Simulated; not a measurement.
# Magnetic state of EuZnGe from several starts

A self-consistent run ends on one state, which hangs on the start. Several orders of EuZnGe are therefore started and their energies compared.

Calculated with an electronic-structure code; PBEsol with U = 7.8 eV on Eu f; plane-wave spin-polarised DFT, collinear, default PAW files, self-consistent single point.

## 1. Set-up

Symmetry: P-6m2, No. 187, hexagonal system. Conventional cell: a = 4.296 Å, b = 4.296 Å, c = 4.463 Å, α = 90.00°, β = 90.00°, γ = 120.00°. Nearest to Eu lie 6 Zn at 3.34 Å and 6 Ge at 3.34 Å. Zn has 3 Ge at 2.48 Å and 6 Eu at 3.34 Å nearest. Nearest to Ge lie 3 Zn at 2.48 Å and 6 Eu at 3.34 Å. Farther neighbours are not listed.

## 2. Start 1: ferro +

The first start has every moment pointing the same way.

Contents of input.yaml:

```yaml
crystal:
  lattice:
    - [4.2956491117, 0.0, 0.0]
    - [-2.1478245558, 3.7201412564, 0.0]
    - [0.0, 0.0, 4.463422]
  atoms:
    - { symbol: Eu, position: [0.0, 0.0, 0.0], spin: 7.0 }
    - { symbol: Zn, position: [0.33333333, 0.66666667, 0.5] }
    - { symbol: Ge, position: [0.66666667, 0.33333333, 0.5] }
magnetization:
  spin_polarized: true
kpoints:
  mp_grid: { grid: [12, 12, 10] }
hamiltonian:
  xc: pbesol
  hubbard: { sites: [{ species: Eu, l: f, u_eff: 7.8 }] }
scf:
  occupations: { method: fermi_dirac, width: 0.1 }
  lower_state_search: "off"
checkpoint:
  write: ground.run
  compress: false
  write_wavefunctions: false
  write_every: 100000
output:
  write_density: true
  write_potential: true
  elf: true
  volumetric_format: npy
```

Launch:

```
dft run input.yaml --threads 2 --pin off --max-ram 5120MiB --backend cpu --events-out ev --progress --plain --runs-dir out
```

Numbers of over 12 decimals in the logs are rounded to 6 here.

What it wrote:

```text
Eu: projections on atomic orbitals take those of the free atom [Kr 4d10] 4f7 5s2 5p6 5d0 6s2, of charge +0.00 (hamiltonian.pseudopotentials.projection_atoms); the dataset's partial waves leave at most 1.0e-3 of an orbital's norm unspanned inside its sphere
Zn: projections on atomic orbitals take those of the free atom [Ar] 3d10 4s2, of charge +0.00 (hamiltonian.pseudopotentials.projection_atoms); the dataset's partial waves leave at most 6.8e-7 of an orbital's norm unspanned inside its sphere
Ge: projections on atomic orbitals take those of the free atom [Ar] 3d10 4s2 4p2, of charge +0.00 (hamiltonian.pseudopotentials.projection_atoms); the dataset's partial waves leave at most 1.2e-6 of an orbital's norm unspanned inside its sphere
Engine: dft, aarch64-unknown-linux-gnu
Pseudopotentials: kind: paw
Pseudopotential: Eu, paw, valence charge 17, recommended cutoff 420 eV (normal), Eu.paw
Pseudopotential: Zn, paw, valence charge 12, recommended cutoff 420 eV (normal), Zn.paw
Pseudopotential: Ge, paw, valence charge 14, recommended cutoff 420 eV (normal), Ge.paw
Functional definition: PBEsol
  exchange = pbesol_x
  correlation = pbesol_c
Crystal: 3 atoms, lattice volume = 71.327 Å³
Basis set: ecut = 420 eV, 1413 PW (Γ)
Bands: 30, of which v1, the nominal top of the filled ones, is band 22 counted from 1 (21 counted from 0)
Symmetry: 12 space group operations
Space group: P-6m2 (ITA 187), of the structure as read, at distance tolerance 4.1e-5 Å
Magnetic group: BNS 187.209 (UNI 1439), of the structure as read, at distance tolerance 4.1e-5 Å
k-points: 114 of 1440 (time reversal used)
Non-local potential: Eu, projectors of the file, l = 0: 3, l = 1: 2, l = 2: 2, l = 3: 3
Non-local potential: Zn, projectors of the file, l = 0: 2, l = 1: 2, l = 2: 3, l = 3: 1
Non-local potential: Ge, projectors of the file, l = 0: 2, l = 1: 2, l = 2: 3, l = 3: 1
PAW form: soft (Blöchl's): semilocal exchange-correlation on the pseudo side does not see the compensation charge
PAW frozen core: Eu, regenerated for the run's functional, and the local potential with it (the file was generated under x = pbe(κ = 0.804, μ = 0.219515), c = pbe(β = 0.066725))
PAW frozen core: Zn, regenerated for the run's functional, and the local potential with it (the file was generated under x = pbe(κ = 0.804, μ = 0.219515), c = pbe(β = 0.066725))
PAW frozen core: Ge, regenerated for the run's functional, and the local potential with it (the file was generated under x = pbe(κ = 0.804, μ = 0.219515), c = pbe(β = 0.066725))
PAW one-centre angular grid: Eu, 590 points (default); XC on 64 Gauss nodes
PAW one-centre angular grid: Zn, 590 points (default); XC on 64 Gauss nodes
PAW one-centre angular grid: Ge, 590 points (default); XC on 64 Gauss nodes
Initial density: superposition of atomic densities (chi_scale 0.1, normalization cell)
Starting moments: Σ|m| = 7 μB on 1 of 3 sites
Initial wavefunctions: pseudopotential atomic-orbital guess
Functional: x = pbesol(κ = 0.804, μ = 0.123457), c = pbesol(β = 0.046)
SCF iter   1: F=—  HF=-16198.818747 eV  |F-HF|=—  |Δ(HF+E_count)|=         —  Δρ=2.43e-1 (↑2.43e-1 ↓1.84e-1)  dr2=4.16e0  dr2_m=2.95e1  M=7.425 μB ∫|m|=7.538 μB  β_m=1.00  ethr=3.10e-3  ⟨swp⟩=5.8  Hψ=28442  notcnv=0
preconditioner: auto → Kerker (q_TF=auto, 2.508 Å⁻¹)  [metal: Δε(μ)=0.009 eV  Ē_g=15.516 eV  σ=0.100 eV  W_gap=0.02  n_scr=20 (ndim 8)  ℏωp=28.2 eV  f_vac=0.000  D(μ)=1.51/eV (n_scr^D=8)]
spin=Collinear: Kerker preconditioning applied to the charge; magnetization (m = ρ↑ − ρ↓) channel mixes plain (no charge-response kernel on spin).
SCF iter   2: F=—  HF=-16191.888465 eV  |F-HF|=—  |Δ(HF+E_count)|=    6.93e0  Δρ=4.47e-2 (↑4.47e-2 ↓1.98e-2)  dr2=1.14e0  dr2_m=5.58e-1  M=7.180 μB ∫|m|=7.340 μB  β_m=1.00  ethr=3.10e-3  ⟨swp⟩=3.1  Hψ=18231  notcnv=0  defer=550
SCF iter   3: F=—  HF=-16195.147042 eV  |F-HF|=—  |Δ(HF+E_count)|=    3.26e0  Δρ=1.24e-2 (↑1.24e-2 ↓7.71e-3)  dr2=3.64e-1  dr2_m=1.18e-2  M=7.141 μB ∫|m|=7.283 μB  β_m=1.00  ethr=2.65e-3  ⟨swp⟩=2.5  Hψ=13749  notcnv=0  defer=526
SCF iter   4: F=—  HF=-16196.567783 eV  |F-HF|=—  |Δ(HF+E_count)|=    1.42e0  Δρ=1.07e-2 (↑1.07e-2 ↓2.76e-3)  dr2=5.62e-2  dr2_m=1.63e-2  M=7.156 μB ∫|m|=7.278 μB  β_m=0.30  ethr=8.46e-4  ⟨swp⟩=3.5  Hψ=14788  notcnv=0  defer=526
SCF iter   5: F=—  HF=-16198.887359 eV  |F-HF|=—  |Δ(HF+E_count)|=    2.32e0  Δρ=5.20e-3 (↑3.90e-3 ↓5.20e-3)  dr2=5.21e-2  dr2_m=2.44e-3  M=7.171 μB ∫|m|=7.286 μB  β_m=1.00  ethr=1.31e-4  ⟨swp⟩=2.6  Hψ=14482  notcnv=0  defer=503
SCF iter   6: F=—  HF=-16199.592774 eV  |F-HF|=—  |Δ(HF+E_count)|=   7.05e-1  Δρ=2.48e-3 (↑2.05e-3 ↓2.48e-3)  dr2=1.32e-2  dr2_m=5.12e-4  M=7.176 μB ∫|m|=7.284 μB  β_m=1.00  ethr=1.21e-4  ⟨swp⟩=2.5  Hψ=12911  notcnv=0  defer=503
SCF iter   7: F=—  HF=-16199.943685 eV  |F-HF|=—  |Δ(HF+E_count)|=   3.51e-1  Δρ=6.27e-3 (↑6.27e-3 ↓6.25e-4)  dr2=2.00e-2  dr2_m=7.03e-3  M=7.167 μB ∫|m|=7.279 μB  β_m=0.30  ethr=3.08e-5  ⟨swp⟩=2.5  Hψ=16082  notcnv=0  defer=503
SCF iter   8: F=—  HF=-16200.060700 eV  |F-HF|=—  |Δ(HF+E_count)|=   1.17e-1  Δρ=1.57e-3 (↑1.57e-3 ↓9.80e-4)  dr2=5.12e-4  dr2_m=9.40e-4  M=7.176 μB ∫|m|=7.285 μB  β_m=1.00  ethr=3.08e-5  ⟨swp⟩=2.1  Hψ=10973  notcnv=0  defer=503
SCF iter   9: F=—  HF=-16200.127863 eV  |F-HF|=—  |Δ(HF+E_count)|=   6.72e-2  Δρ=5.84e-4 (↑4.70e-4 ↓5.84e-4)  dr2=3.18e-4  dr2_m=2.64e-5  M=7.181 μB ∫|m|=7.291 μB  β_m=1.00  ethr=1.19e-6  ⟨swp⟩=2.3  Hψ=12533  notcnv=0  defer=503
SCF iter  10: F=—  HF=-16200.157154 eV  |F-HF|=—  |Δ(HF+E_count)|=   2.93e-2  Δρ=3.31e-4 (↑1.81e-4 ↓3.31e-4)  dr2=1.12e-4  dr2_m=1.07e-5  M=7.182 μB ∫|m|=7.292 μB  β_m=1.00  ethr=7.40e-7  ⟨swp⟩=2.3  Hψ=11456  notcnv=0  defer=503
SCF iter  11: F=—  HF=-16200.171789 eV  |F-HF|=—  |Δ(HF+E_count)|=   1.46e-2  Δρ=7.95e-4 (↑7.95e-4 ↓7.32e-5)  dr2=2.93e-4  dr2_m=1.19e-4  M=7.181 μB ∫|m|=7.291 μB  β_m=0.30  ethr=2.60e-7  ⟨swp⟩=2.2  Hψ=11525  notcnv=0  defer=503
Mixer restart at iter 11: flushing history
spin-set hold released at iteration 11 (settled: charge residual and site-moment steps within their bounds): the magnetisation degrees of freedom join the quasi-Newton model from the next iteration; the mixer history was flushed
SCF iter  12: F=—  HF=-16200.178384 eV  |F-HF|=—  |Δ(HF+E_count)|=   6.59e-3  Δρ=2.59e-4 (↑2.59e-4 ↓1.57e-4)  dr2=6.73e-6  dr2_m=2.79e-5  M=7.182 μB ∫|m|=7.292 μB  β_m=0.65  ethr=2.60e-7  ⟨swp⟩=2.1  Hψ=11330  notcnv=0  defer=503
SCF iter  13: F=—  HF=-16200.185710 eV  |F-HF|=—  |Δ(HF+E_count)|=   7.33e-3  Δρ=1.02e-3 (↑1.02e-3 ↓1.17e-4)  dr2=4.64e-4  dr2_m=2.04e-4  M=7.180 μB ∫|m|=7.290 μB  β_m=0.52  ethr=1.56e-8  ⟨swp⟩=3.5  Hψ=18377  notcnv=0  defer=503
SCF iter  14: F=—  HF=-16200.185382 eV  |F-HF|=—  |Δ(HF+E_count)|=   3.28e-4  Δρ=1.33e-4 (↑1.33e-4 ↓1.04e-4)  dr2=6.76e-7  dr2_m=9.12e-6  M=7.181 μB ∫|m|=7.291 μB  β_m=0.76  ethr=1.56e-8  ⟨swp⟩=3.2  Hψ=12944  notcnv=0  defer=503
SCF iter  15: F=—  HF=-16200.185388 eV  |F-HF|=—  |Δ(HF+E_count)|=   6.06e-6  Δρ=4.08e-5 (↑4.08e-5 ↓2.49e-5)  dr2=7.81e-7  dr2_m=4.92e-7  M=7.182 μB ∫|m|=7.291 μB  β_m=0.87  ethr=1.57e-9  ⟨swp⟩=2.5  Hψ=11767  notcnv=0  defer=503
SCF iter  16: F=—  HF=-16200.185388 eV  |F-HF|=—  |Δ(HF+E_count)|=   6.28e-7  Δρ=2.77e-5 (↑2.77e-5 ↓2.70e-5)  dr2=1.10e-6  dr2_m=3.35e-9  M=7.182 μB ∫|m|=7.291 μB  β_m=0.62  ethr=1.57e-9  ⟨swp⟩=2.0  Hψ=10241  notcnv=0  defer=503
SCF iter  17: F=-16200.185388 eV  HF=-16200.185388 eV  |F-HF|=8.95e-9  |Δ(HF+E_count)|=   7.41e-7  Δρ=2.66e-6 (↑1.83e-6 ↓2.66e-6)  dr2=2.87e-8  dr2_m=9.80e-10  M=7.182 μB ∫|m|=7.291 μB  ethr=2.33e-10  ⟨swp⟩=7.5  Hψ=32482  notcnv=0
SCF 1 converged in 17 iterations: F = -16200.185388 eV  dr2 = 2.87e-8
  greatest PAW one-centre occupation: 1.000 electrons in one spin orbital (limit 2), on the Eu atom at site 0 (counted from 0), in its partial waves of l = 0
SCF converged after 17 iterations
Magnetization: 7.1816 μB (25.0908 up, 17.9092 down)
Absolute magnetization: 7.2916 μB (∫|ρ↑−ρ↓|, with the PAW one-centre terms)
Spin contamination: 0.0370 ħ² per cell (⟨S²⟩ above its minimum at these occupations)
Per-site moments (μB) at R_I (Å): [(6.960913, 1.376255), (0.00610678, 1.023039), (-0.032750, 1.023039)]
Free energy (F): -16200.185388 eV
Harris-Foulkes:  -16200.185388 eV  (|F-HF|=8.95e-9)
Internal energy: -16200.144218 eV  (E = F + TS)
E sigma→0 (E₀):  -16200.164803 eV
Entropy (-TS):   -0.041169 eV (-13.723 meV/atom)
Fermi energy:    9.881811 eV
--- Per-component energies (eV) ---
  E_band       = -113.402862
  E_kinetic    = 593.471167
  E_local      = -5995.626872  (includes V_loc(G=0)·N_el)
  E_nonlocal   = 1513.107639
  E_hartree    = 2526.829194
  E_xc         = -386.596461
  E_vxc        = -319.578346  (∫ρ·V_xc dr)
  E_hubbard    = 0.125649  (on-site DFT+U / exact-exchange correction)
  E_vhub       = -26.984699  (the Hubbard potential's part of the band-sum identity)
  E_paw        = -10056.775360  (= ΣΔE_a)
  E_vpaw       = -931.449163  (= ΣTr[D̂ρ^β])
  E_aug_tail   = -0.000009  (compensation charges beyond the density's cutoff)
  E_ewald      = -4396.981287
  E_core_change = 2.302122  (= ΣΔE_core)
  E_smearing   = -0.041169  (= −TS)
  E_closure    = -0.000000  (closes the sum)
  Σ components = -16200.185388   (vs F -16200.185388, Δ=0.00e0)
--- Band table (eV; the first three rows and the last of 228) ---
  k-point 0 ↑: bands = [... 18 lower, 7.2507, 7.2809, 7.2809, 7.3286, 9.6668, 9.6668, 9.7657, 10.1100, ... 4 higher]
  k-point 1 ↑: bands = [... 18 lower, 7.2556, 7.2691, 7.2691, 7.3287, 8.9008, 9.7464, 9.7464, 10.9248, ... 4 higher]
  k-point 2 ↑: bands = [... 18 lower, 7.2335, 7.2756, 7.2756, 7.3288, 7.9820, 9.9719, 9.9719, 11.2358, ... 4 higher]
  k-point 113 ↓: bands = [... 18 lower, 10.3268, 13.8839, 14.7910, 15.4416, 15.9910, 16.8394, 16.8727, 17.6307, ... 4 higher]
Occupation matrices written to <dir>
```

Elapsed: 54 s, on 2 threads of Arm Neoverse V1, shared host; peak memory 0.69 GiB; 1.7 min of CPU time.

Site moment by atom:

| atom | site moment (μB) |
| --- | --- |
| Eu1 | 6.96 |
| Zn2 | 0.01 |
| Ge3 | -0.03 |

The run ends ferromagnetic, with moments up to 6.96 μB.

Spin density in the ab plane at fractional z = 0.500, with atoms of Zn and Ge within 0.2 Å of it.

Values in units of 1e-3 e/Å³, 14 rows by 14 columns, each cell a mean:
```
 4.3  3.7  2.5  0.8 -1.3 -3.4 -4.3 -4.3 -3.1 -0.9  1.2  2.8  3.9  4.4
 3.5  2.8  1.4 -0.3 -1.9 -2.3 -2.2 -2.5 -1.8  0.0  1.6  2.9  3.6  3.9
 2.1  1.1 -0.2 -1.5 -1.6 -0.9 -0.9 -1.8 -1.4  0.1  1.3  2.3  2.7  2.7
 0.0 -0.8 -1.6 -1.7 -3.1 -4.7 -1.9 -1.8 -1.7 -0.7  0.2  1.0  1.2  0.9
-2.4 -2.7 -1.8 -1.7 -7.4 -6.2 -1.4 -2.2 -2.8 -2.4 -1.7 -1.1 -1.2 -1.7
-4.8 -3.6 -1.3 -1.3 -3.3 -1.4 -1.8 -4.1 -5.0 -4.9 -4.3 -4.0 -4.5 -5.0
-5.8 -3.8 -1.8 -1.5 -1.5 -2.0 -3.9 -6.3 -7.2 -6.4 -5.4 -5.5 -6.8 -7.2
-5.0 -3.1 -1.9 -1.7 -2.0 -3.5 -5.6 -7.7 -6.7 -2.9 -1.5 -4.1 -7.4 -7.4
-3.0 -1.4 -0.6 -0.7 -1.5 -3.5 -5.8 -6.7 -2.6  4.8  3.1 -3.7 -6.8 -5.6
-0.3  0.8  1.1  0.6 -0.6 -2.9 -5.2 -4.7  0.8  6.1  0.0 -5.0 -4.7 -2.5
 1.8  2.4  2.4  1.6  0.1 -2.4 -4.7 -4.7 -2.1 -2.0 -4.5 -4.3 -1.7  0.3
 3.3  3.6  3.2  2.2  0.5 -2.3 -5.1 -6.5 -6.4 -6.2 -4.6 -1.8  0.8  2.3
 4.3  4.2  3.5  2.2  0.2 -2.8 -5.7 -7.7 -7.4 -5.2 -2.1  0.6  2.6  3.7
 4.6  4.3  3.3  1.8 -0.4 -3.3 -5.7 -6.7 -5.6 -2.9 -0.2  2.0  3.5  4.3
```
Columns run along a (4.3 Å), rows up along b (4.3 Å). Atoms in or near the plane, at fractional coordinates: Zn at (0.33, 0.67), Ge at (0.67, 0.33).

Valence density in the ab plane at fractional z = 0.500, with atoms of Zn and Ge within 0.2 Å of it. It is the smooth field of the valence electrons, not physical close to the nuclei.

Ten steps, logarithmic in the rise over the least value, from '_' (0 e/Å³) to '@' (35 e/Å³), each cell a mean:
```
__________........__________
________..::::::..__________
______::--++++--..__________
____..==##%%**--..__________
__..::**@@@@**::..__________
....--**%%**--..............
....--====--......::----::..
......::........--**##++::..
..__....__....--**@@@@++::..
__________....==%%@@%%==....
__________..::==**##==::..__
__________....------....____
__________............______
__________..........________
```
Columns run along a (4.3 Å), rows up along b (4.3 Å). Atoms in or near the plane, at fractional coordinates: Zn at (0.33, 0.67), Ge at (0.67, 0.33).

ELF in the ab plane at fractional z = 0.500, with atoms of Zn and Ge within 0.2 Å of it. It is the smooth field of the valence electrons, not physical close to the nuclei.

Values, 14 rows by 14 columns, each cell a mean:
```
0.09 0.13 0.24 0.33 0.35 0.33 0.31 0.31 0.33 0.36 0.32 0.21 0.12 0.08
0.15 0.22 0.28 0.27 0.24 0.20 0.18 0.21 0.24 0.28 0.28 0.21 0.15 0.13
0.29 0.31 0.26 0.21 0.12 0.05 0.05 0.15 0.23 0.28 0.31 0.28 0.25 0.25
0.40 0.31 0.22 0.11 0.02 0.00 0.01 0.15 0.24 0.35 0.42 0.41 0.41 0.41
0.46 0.29 0.16 0.03 0.00 0.00 0.04 0.20 0.31 0.49 0.51 0.48 0.49 0.52
0.46 0.27 0.13 0.02 0.01 0.04 0.15 0.31 0.49 0.50 0.43 0.40 0.44 0.53
0.46 0.27 0.16 0.08 0.09 0.17 0.28 0.49 0.50 0.38 0.30 0.31 0.41 0.52
0.47 0.28 0.22 0.21 0.23 0.32 0.49 0.48 0.32 0.13 0.07 0.16 0.38 0.51
0.47 0.31 0.25 0.26 0.33 0.49 0.51 0.35 0.12 0.05 0.03 0.15 0.39 0.52
0.42 0.33 0.29 0.34 0.46 0.51 0.42 0.21 0.04 0.05 0.07 0.27 0.44 0.52
0.31 0.24 0.25 0.33 0.46 0.46 0.39 0.21 0.09 0.11 0.24 0.39 0.47 0.44
0.17 0.15 0.19 0.31 0.45 0.46 0.41 0.33 0.29 0.34 0.41 0.46 0.42 0.29
0.09 0.10 0.17 0.31 0.46 0.52 0.49 0.47 0.47 0.49 0.50 0.43 0.27 0.15
0.07 0.09 0.18 0.32 0.46 0.53 0.54 0.53 0.54 0.53 0.45 0.31 0.16 0.09
```
Columns run along a (4.3 Å), rows up along b (4.3 Å). Atoms in or near the plane, at fractional coordinates: Zn at (0.33, 0.67), Ge at (0.67, 0.33).

## 3. Run 2 (antiferro q=(0,0,1/2) +−)

Wavevectors q are in fractions of the reciprocal vectors of the first cell as typed.

Now an order with opposed moments, at the same cutoff and smearing.

The cell is doubled to 6 atoms to hold this order.

input.yaml, the sections that differ from step 2:

```yaml
crystal:
  lattice:
    - [4.2956491117, 0.0, 0.0]
    - [-2.1478245558, 3.7201412564, 0.0]
    - [0.0, 0.0, 8.926844]
  atoms:
    - { symbol: Eu, position: [0.0, 0.0, 0.0], spin: 7.0 }
    - { symbol: Eu, position: [0.0, 0.0, 0.5], spin: -7.0 }
    - { symbol: Zn, position: [0.33333333, 0.66666667, 0.25] }
    - { symbol: Zn, position: [0.33333333, 0.66666667, 0.75] }
    - { symbol: Ge, position: [0.66666667, 0.33333333, 0.25] }
    - { symbol: Ge, position: [0.66666667, 0.33333333, 0.75] }
kpoints:
  mp_grid: { grid: [12, 12, 5] }
# magnetization, hamiltonian, scf, checkpoint: as in step 2
# output: removed
```

What it wrote:

```text
[...]
Crystal: 6 atoms, lattice volume = 142.655 Å³
Basis set: ecut = 420 eV, 2795 PW (Γ)
Bands: 60, of which v1, the nominal top of the filled ones, is band 43 counted from 1 (42 counted from 0)
Symmetry: 12 space group operations
[...]
k-points: 57 of 720 (time reversal used)
[...]
Starting moments: Σ|m| = 14 μB on 2 of 6 sites
Starting magnetic order: antiferromagnet; a translation exchanges its spin sublattices: spin-degenerate at every k-point
[...]
SCF iter   1: F=—  HF=-32397.695961 eV  |F-HF|=—  |Δ(HF+E_count)|=         —  Δρ=2.16e-1 (↑2.16e-1 ↓2.16e-1)  dr2=8.43e0  dr2_m=5.90e1  M=0.000 μB ∫|m|=15.068 μB  β_m=1.00  ethr=3.10e-3  ⟨swp⟩=5.9  Hψ=13692  notcnv=0  defer=28
[...]
SCF iter  17: F=-32400.348923 eV  HF=-32400.348923 eV  |F-HF|=2.58e-8  |Δ(HF+E_count)|=   1.55e-6  Δρ=2.42e-6 (↑2.42e-6 ↓2.42e-6)  dr2=6.75e-8  dr2_m=2.03e-9  M=0.000 μB ∫|m|=14.371 μB  ethr=1.16e-10  ⟨swp⟩=2.7  Hψ=10066  notcnv=0
SCF 1 converged in 17 iterations: F = -32400.348923 eV  dr2 = 6.75e-8
[...]
SCF converged after 17 iterations
Magnetization: 0.0000 μB (43.0000 up, 43.0000 down)
Absolute magnetization: 14.3754 μB (∫|ρ↑−ρ↓|, with the PAW one-centre terms)
[...]
Per-site moments (μB) at R_I (Å): [(6.951217, 1.376255), (-6.951217, 1.376255), (1.1049572960321185e-16, 1.023039), (-8.11077990994354e-17, 1.023039), (6.0504173180990534e-18, 1.023039), (2.0837768697518858e-16, 1.023039)]
Free energy (F): -32400.348923 eV
[...]
Internal energy: -32400.261617 eV  (E = F + TS)
E sigma→0 (E₀):  -32400.305270 eV
Entropy (-TS):   -0.087306 eV (-14.551 meV/atom)
Fermi energy:    9.906061 eV
[...]
Occupation matrices written to <dir>
```

The job ended after 51 s (2 threads; peak memory 0.98 GiB).

Site moment by atom:

| atom | site moment (μB) |
| --- | --- |
| Eu1 | 6.95 |
| Eu2 | -6.95 |
| Zn3 | 0.00 |
| Zn4 | 0.00 |
| Ge5 | 0.00 |
| Ge6 | 0.00 |

The run ends antiferromagnetic, with moments up to 6.95 μB, 3.64 meV an atom above the first run in free energy.

(Part 1 of 2 ends here.)

[Logs and program files are shortened in this print: banners, set-up blocks, solver, clock and traceback lines can be left out without a mark of their own.]

[Logs are printed without paths, hosts, clocks, repeated set-up lines and the standing remarks that a program may print on its own settings, such as how far it seeks lower states.]

[Hosts, paths, dates, database ids (printed as entryN), source tags and the programs' standing remarks are cut or masked in the printed files.]

[Where a cell is said to come from a database of computed structures, the database is the Materials Project.]
